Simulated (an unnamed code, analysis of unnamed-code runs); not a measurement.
**Core levels around Mg_i in MgH2 (P4_2/mnm)**

Aim: core-level binding energies of the atoms next to Mg_i in MgH2 (P4_2/mnm), against far atoms. Model: a cell of 72 host atoms with 1 Mg put in, relaxed beforehand.

Method: plane-wave PAW DFT, PBEsol; single point of a charged defect supercell with a full core hole on one atom, in the unnamed code.

## 1. The starting structure

The cell holds 73 atoms: 25 Mg and 48 H. Its edges and angles: a = 8.954 Å, b = 8.954 Å, c = 9.023 Å, α = 90.0°, β = 90.0°, γ = 90.0°. It derives from MgH2 (space group P4_2/mnm). Nearest the centre at fractional (0.250, 0.000, 0.750): Mg73 at 0.32 Å, H36 at 1.78 Å, H16 at 1.97 Å, H17 at 2.04 Å, H33 at 2.05 Å, H10 at 2.43 Å, H30 at 2.51 Å, Mg13 at 2.63 Å. The cell carries charge −1.

The cell's shortest repeat is 9.0 Å.

## 2. A core hole on one atom

The cell is charged (−1), so each hole is a run of its own, at one more unit of charge.

core.qm1_M1.Mg_a/input.yaml reads:

```yaml
crystal:
  lattice:
    - [8.95437031, 0.0, 0.0]
    - [0.0, 8.95437031, 0.0]
    - [0.0, 0.0, 9.0232221]
  atoms:
    - { symbol: Mg, position: [0.24400788288, 0.26208876187, 0.17321715409] }
    - { symbol: Mg, position: [0.03530425423, 0.01969911973, -0.01082900375] }
    - { symbol: H, position: [0.35542685491, 0.35144223327, 0.010590504] }
    - { symbol: H, position: [0.38808061633, 0.094160387, 0.17162121586] }
    - { symbol: H, position: [0.08423967092, 0.26991083785, 0.02989649245] }
    - { symbol: H, position: [0.13236395696, 0.44537363338, 0.19883115889] }
    - { symbol: Mg, position: [0.24722267544, 0.25464651243, 0.50206299416] }
    - { symbol: Mg, position: [0.00748466578, -0.00510328916, 0.32920870389] }
    - { symbol: H, position: [0.36312540256, 0.33381434659, 0.34123339974] }
    - { symbol: H, position: [0.37605431759, 0.07267786939, 0.52212954066] }
    - { symbol: H, position: [0.1423462089, 0.1633740245, 0.33459713554] }
    - { symbol: H, position: [0.10452528587, 0.41378152273, 0.50091255207] }
    - { symbol: Mg, position: [0.22813746045, 0.27106083614, 0.86081303088] }
    - { symbol: Mg, position: [-0.03950052033, 0.01000971619, 0.65943396937] }
    - { symbol: H, position: [0.34835547472, 0.33489817543, 0.67594521987] }
    - { symbol: H, position: [0.45255541899, 0.07463626136, 0.79335438387] }
    - { symbol: H, position: [0.12044581048, 0.16268264782, 0.65675726713] }
    - { symbol: H, position: [0.11811388835, 0.44258589852, 0.83000549318] }
    - { symbol: Mg, position: [0.24997922317, 0.74624321053, 0.16856713081] }
    - { symbol: Mg, position: [0.00393509769, 0.47766124747, 0.01670856182] }
    - { symbol: H, position: [0.34659075286, 0.83110855911, -0.01384780799] }
    - { symbol: H, position: [0.39814475222, 0.59280754917, 0.1698937147] }
    - { symbol: H, position: [0.13297224029, 0.6534748649, 0.0129163427] }
    - { symbol: H, position: [0.11829728723, 0.91467761847, 0.16482087848] }
    - { symbol: Mg, position: [0.25229760256, 0.74962332243, 0.50035470487] }
    - { symbol: Mg, position: [-0.00027756034, 0.51205290542, 0.33912086284] }
    - { symbol: H, position: [0.35664253415, 0.83889589087, 0.3357588404] }
    - { symbol: H, position: [0.39333823439, 0.58611828265, 0.499508491] }
    - { symbol: H, position: [0.13220700366, 0.68308269717, 0.33915133835] }
    - { symbol: H, position: [0.11639523543, 0.92066847405, 0.51781915167] }
    - { symbol: Mg, position: [0.22775237652, 0.70864155497, 0.83767004776] }
    - { symbol: Mg, position: [-0.00504120907, 0.49434729775, 0.66659104152] }
    - { symbol: H, position: [0.37820625542, 0.82897860047, 0.66904169062] }
    - { symbol: H, position: [0.39393124139, 0.58183934898, 0.83428837306] }
    - { symbol: H, position: [0.1383687285, 0.65459284341, 0.65538930145] }
    - { symbol: H, position: [0.09441780345, 0.88547859702, 0.79557309518] }
    - { symbol: Mg, position: [0.74821805706, 0.24033044908, 0.16245381037] }
    - { symbol: Mg, position: [0.47894628401, 0.00324838218, -0.00600235591] }
    - { symbol: H, position: [0.83050864974, 0.34904582094, -0.00429794128] }
    - { symbol: H, position: [0.90176591303, 0.08832291706, 0.160532176] }
    - { symbol: H, position: [0.63092516578, 0.15906872333, -0.0016388081] }
    - { symbol: H, position: [0.60318684209, 0.40415739573, 0.17017602977] }
    - { symbol: Mg, position: [0.75306345813, 0.25599057597, 0.49157365194] }
    - { symbol: Mg, position: [0.49404883844, 0.00273897657, 0.33515666623] }
    - { symbol: H, position: [0.8594221433, 0.34076962966, 0.32507879685] }
    - { symbol: H, position: [0.88435176678, 0.08688094403, 0.48217365621] }
[... 2 lines left out ...]
    - { symbol: Mg, position: [0.73772525688, 0.24469345246, 0.83151963032] }
    - { symbol: Mg, position: [0.5747479466, -0.04097400986, 0.66893845542] }
[... 4 lines left out ...]
    - { symbol: Mg, position: [0.75570206219, 0.76171457701, 0.16201304058] }
    - { symbol: Mg, position: [0.50824312488, 0.50072022697, 0.00310102274] }
[... 4 lines left out ...]
    - { symbol: Mg, position: [0.75040302511, 0.73658894231, 0.49122064796] }
    - { symbol: Mg_a, position: [0.50081033777, 0.49835975715, 0.33352139726] }
    - { symbol: H, position: [0.86636518088, 0.83252800485, 0.33505000149] }
    - { symbol: H, position: [0.88095727965, 0.57594574488, 0.50441854046] }
    - { symbol: H, position: [0.64553228366, 0.65750014096, 0.32527876824] }
    - { symbol: H, position: [0.62307170838, 0.90528680632, 0.47785857467] }
    - { symbol: Mg, position: [0.76805608115, 0.74210298005, 0.84183723612] }
    - { symbol: Mg, position: [0.49736817104, 0.49755357147, 0.66663740827] }
    - { symbol: H, position: [0.82411352585, 0.8510916422, 0.66013612344] }
    - { symbol: H, position: [0.90303428011, 0.58512729352, 0.83612825689] }
    - { symbol: H, position: [0.64077230819, 0.664276964, 0.66696264433] }
    - { symbol: H, position: [0.62445433908, 0.89151730488, 0.85795199296] }
    - { symbol: Mg, position: [0.26637507146, 0.00674023136, 0.71921157142] }
basis:
  ecutwfc: 420
  xc_grid: 2
hamiltonian:
  xc: pbesol
  pseudopotentials: { kind: paw, core_hole: { Mg_a: "1s" } }
kpoints:
  mp_grid: { grid: [1, 1, 1] }
magnetization:
  spin_polarized: true
  initial_magnetization: 1
  spin_locking: { lock_magnetization: hard }
scf:
  occupations: { method: fermi_dirac, width: 0.01 }
  max_iter: 80
output: {}
```

Command:

```
$ dft run input.yaml --threads 4 --pin off --max-ram 7536MiB --backend cpu --events-out ev --progress --plain --runs-dir out
```

Numbers of over 12 decimals in the logs are rounded to 6 here.

The log of the run:

```text
[... repeated set-up lines and file paths are left out, and long positions are rounded to six places ...]
Engine: dft, aarch64-unknown-linux-gnu
Pseudopotentials: kind: paw
Pseudopotential: Mg, paw, valence charge 10, recommended cutoff 420 eV (normal), Mg.paw
Pseudopotential: H, paw, valence charge 1, recommended cutoff 420 eV (normal), H.paw
Pseudopotential: Mg_a, paw, valence charge 11, recommended cutoff 420 eV (normal), Mg.paw, 1s core hole on 1 atom (core spin parallel to the valence's): core energy change +1665.676617 eV an atom, in the total energy; [...]
Several datasets of one element share the cell: Mg, Mg_a
Functional definition: PBEsol
  exchange = pbesol_x
  correlation = pbesol_c
Crystal: 73 atoms, lattice volume = 723.489 Å³
Basis set: ecut = 420 eV, 14111 PW (Γ), exchange–correlation on 120×120×128 points (8 copies of the dense FFT grid, shifted against one another)
Bands: 223, of which v1, the nominal top of the filled ones, is band 150 counted from 1 (149 counted from 0)
Symmetry: 1 space group operations
Space group: P1 (ITA 1), of the structure as read, at distance tolerance 9.0e-5 Å
Magnetic group: BNS 1.1 (UNI 1), of the structure as read, at distance tolerance 9.0e-5 Å
k-points: 1
Non-local potential: Mg, projectors of the file, l = 0: 3, l = 1: 2, l = 2: 1
Non-local potential: H, projectors of the file, l = 0: 2, l = 1: 1
Non-local potential: Mg_a, projectors of the file, l = 0: 3, l = 1: 2, l = 2: 1
PAW form: soft (Blöchl's): semilocal exchange-correlation on the pseudo side does not see the compensation charge
PAW frozen core: Mg, regenerated for the run's functional, and the local potential with it (the file was generated under x = pbe(κ = 0.804, μ = 0.219515), c = pbe(β = 0.066725))
PAW frozen core: Mg_a, regenerated for the run's functional, and the local potential with it (the file was generated under x = pbe(κ = 0.804, μ = 0.219515), c = pbe(β = 0.066725))
PAW one-centre angular grid: Mg, 110 points (default); XC on 64 Gauss nodes
PAW one-centre angular grid: H, 110 points (default); XC on 64 Gauss nodes
PAW one-centre angular grid: Mg_a, 110 points (default); XC on its mesh's 2593 points in the sphere
Initial density: superposition of atomic densities (chi_scale 0.1, normalization cell, long waves kept (reshape's long-wave potential 0.02 eV rms))
Starting moments: Σ|m| = 1 μB on 73 of 73 sites
Initial wavefunctions: pseudopotential atomic-orbital guess
Functional: x = pbesol(κ = 0.804, μ = 0.123457), c = pbesol(β = 0.046)
SCF iter   1: F=—  HF=-47276.018331 eV  |F-HF|=—  |Δ(HF+E_count)|=         —  Δρ=3.97e-2 (↑3.94e-2 ↓3.97e-2)  dr2=4.11e1  dr2_m=3.19e-2  M=1.000 μB ∫|m|=1.020 μB  β_m=0.30  ethr=3.10e-3  ⟨swp⟩=6.0  Hψ=1768  notcnv=0  defer=42
preconditioner: auto → Resta (q_TF=auto, 2.355 Å⁻¹)  ε∞=2.8  [insulator: Δε(μ)=0.226 eV  Ē_g=10.373 eV  σ=0.010 eV  W_gap=1.00  n_scr=170 (ndim 8)  ℏωp=13.7 eV  f_vac=0.000  D(μ)=0.00/eV (n_scr^D=0)  ε∞_Penn≈2.8]
spin=Collinear: Resta preconditioning applied to the charge; magnetization (m = ρ↑ − ρ↓) channel mixes plain (no charge-response kernel on spin).
SCF iter   2: F=—  HF=-47267.882999 eV  |F-HF|=—  |Δ(HF+E_count)|=    8.14e0  Δρ=2.70e-2 (↑2.66e-2 ↓2.70e-2)  dr2=1.99e1  dr2_m=1.80e-2  M=1.000 μB ∫|m|=1.024 μB  β_m=0.64  ethr=3.10e-3  ⟨swp⟩=2.0  Hψ=528  notcnv=0  defer=133
SCF iter   3: F=—  HF=-47260.512846 eV  |F-HF|=—  |Δ(HF+E_count)|=    7.37e0  Δρ=2.77e-3 (↑2.77e-3 ↓2.68e-3)  dr2=1.13e-1  dr2_m=3.59e-4  M=1.000 μB ∫|m|=1.084 μB  β_m=0.71  ethr=3.10e-3  ⟨swp⟩=5.5  Hψ=451  notcnv=0  defer=135
SCF iter   4: F=—  HF=-47260.555685 eV  |F-HF|=—  |Δ(HF+E_count)|=   4.28e-2  Δρ=8.82e-4 (↑8.82e-4 ↓8.52e-4)  dr2=1.11e-2  dr2_m=5.70e-5  M=1.000 μB ∫|m|=1.096 μB  β_m=0.81  ethr=3.77e-5  ⟨swp⟩=3.0  Hψ=771  notcnv=0  defer=133
SCF iter   5: F=—  HF=-47260.562460 eV  |F-HF|=—  |Δ(HF+E_count)|=   6.77e-3  Δρ=8.67e-5 (↑8.67e-5 ↓8.54e-5)  dr2=2.96e-4  dr2_m=2.38e-6  M=1.000 μB ∫|m|=1.104 μB  β_m=0.81  ethr=3.70e-6  ⟨swp⟩=3.5  Hψ=590  notcnv=0  defer=133
SCF iter   6: F=—  HF=-47260.562579 eV  |F-HF|=—  |Δ(HF+E_count)|=   1.19e-4  Δρ=3.00e-5 (↑3.00e-5 ↓2.98e-5)  dr2=3.27e-5  dr2_m=2.89e-7  M=1.000 μB ∫|m|=1.105 μB  β_m=0.91  ethr=9.91e-8  ⟨swp⟩=2.0  Hψ=612  notcnv=0  defer=133
SCF iter   7: F=—  HF=-47260.562711 eV  |F-HF|=—  |Δ(HF+E_count)|=   1.32e-4  Δρ=7.51e-6 (↑7.51e-6 ↓7.27e-6)  dr2=3.05e-6  dr2_m=1.56e-8  M=1.000 μB ∫|m|=1.105 μB  β_m=0.94  ethr=1.09e-8  ⟨swp⟩=2.0  Hψ=475  notcnv=0  defer=133
SCF iter   8: F=—  HF=-47260.562712 eV  |F-HF|=—  |Δ(HF+E_count)|=   5.83e-7  Δρ=1.74e-6 (↑1.74e-6 ↓1.61e-6)  dr2=1.95e-7  dr2_m=6.15e-10  M=1.000 μB ∫|m|=1.105 μB  β_m=0.90  ethr=1.02e-9  ⟨swp⟩=2.0  Hψ=582  notcnv=0  defer=133
SCF iter   9: F=-47260.562712 eV  HF=-47260.562712 eV  |F-HF|=7.06e-10  |Δ(HF+E_count)|=   1.47e-8  Δρ=4.92e-7 (↑4.92e-7 ↓4.76e-7)  dr2=8.43e-9  dr2_m=6.17e-11  M=1.000 μB ∫|m|=1.105 μB  ethr=3.34e-11  ⟨swp⟩=3.0  Hψ=755  notcnv=0
SCF 1 converged in 9 iterations: F = -47260.562712 eV  dr2 = 8.43e-9
  greatest PAW one-centre occupation: 1.001 electrons in one spin orbital (limit 2), on the Mg atom at site 61 (counted from 0), in its partial waves of l = 1
SCF converged after 9 iterations
Stability checked in part: among states of this total moment the steps that led to this state did not find it unstable. No probe was made; neither looks for a lower state of another moment (fixed_total_moment; see scf.lower_state_search)
Magnetization: 1.0000 μB (150.0000 up, 149.0000 down)
Absolute magnetization: 1.1126 μB (∫|ρ↑−ρ↓|, with the PAW one-centre terms)
Spin contamination: 0.0030 ħ² per cell (⟨S²⟩ above its minimum at these occupations)
Per-site moments (μB) at R_I (Å): [(0.00269011, 0.796028), (0.00210114, 0.819685), (0.000651111, 0.787398), [... 70 left out ...]
Free energy (F): -47260.562712 eV
Harris-Foulkes:  -47260.562712 eV  (|F-HF|=7.06e-10)
Internal energy: -47260.562712 eV  (E = F + TS)
E sigma→0 (E₀):  -47260.562712 eV
Entropy (-TS):   -0.000000 eV (-0.000 meV/atom)
Fermi energy:    5.956180 (↑ 5.956507, ↓ 5.641485) eV
--- Per-component energies (eV) ---
  E_band       = -9402.184341
  E_kinetic    = 2554.061509
  E_local      = -42920.212447  (includes V_loc(G=0)·N_el)
  E_nonlocal   = 2260.228597
  E_hartree    = 15366.234406
  E_xc         = -1155.539986
  E_vxc        = -1502.108209  (∫ρ·V_xc dr)
  E_paw        = -6882.144079  (= ΣΔE_a)
  E_vpaw       = -526.563674  (= ΣTr[D̂ρ^β])
  E_aug_tail   = -0.058408  (compensation charges beyond the density's cutoff)
  E_ewald      = -18150.221614
  E_core_change = 1667.089311  (= ΣΔE_core)
  E_smearing   = -0.000000  (= −TS)
  E_closure    = -0.000000  (closes the sum)
  Σ components = -47260.562712   (vs F -47260.562712, Δ=0.00e0)
```

The job ended after 7.2 s (4 threads of Arm Neoverse V1, shared host; peak memory 1.1 GiB).

Reading the cycles: dr2 is the Hartree energy of the density residual (eV), the measure of convergence; HF is the Harris–Foulkes estimate of the energy, which meets the free energy F at convergence.

## 3. The other atoms

The same input with the label on another atom. Differences of total energies between atoms of one element are shifts of the binding energy; the hole's own image term cancels, but its interaction with the images of the charged defect depends on where it sits, and is left in.

| atom | shell | distance (Å) | shift from the farthest atom (eV) | time |
| --- | --- | --- | --- | --- |
| Mg73 | 1s | 0.32 | -0.70 | 7.4 s |
| Mg13 | 1s | 2.63 | -0.64 | 7.4 s |
| Mg14 | 1s | 2.72 | -0.13 | 7.4 s |
| Mg2 | 1s | 2.90 | -0.42 | 7.2 s |
| Mg38 | 1s | 3.01 | -0.03 | 8.8 s |
| Mg62 | 1s | 6.25 | +0.00 | 7.2 s |

## 4. What came out

| Item | Value |
| --- | --- |
| shift of Mg 1s on Mg73, 0.3 Å from the centre | -0.70 eV |
| shift of Mg 1s on Mg13, 2.6 Å from the centre | -0.64 eV |
| shift of Mg 1s on Mg2, 2.9 Å from the centre | -0.42 eV |
| shift of Mg 1s on Mg14, 2.7 Å from the centre | -0.13 eV |

In words: The largest shift is -0.70 eV, on Mg73: a lower binding energy, as for an atom that has gained charge or whose hole is screened by the defect's electrons. Total-energy differences hold the final-state screening. The far atom is only some ångströms off, so it stands for the bulk roughly; holes see their images. What this leaves open: sampling at the zone centre alone can move energies of charged and open-shell states by tenths of an eV or more in cells of this size; the images are only 9.0 Å apart; PBEsol makes the gap too small and tends to spread out bound carriers.

[Logs are printed without paths, hosts, clocks, repeated set-up lines and the standing remarks that a program may print on its own settings, such as how far it seeks lower states.]

[Hosts, paths, dates, database ids (printed as entryN), source tags and the programs' standing remarks are cut or masked in the printed files.]

[For some hosts the program warned that the k-mesh of the response run may be too coarse for force constants and the static dielectric constant; such warnings are not shown here.]
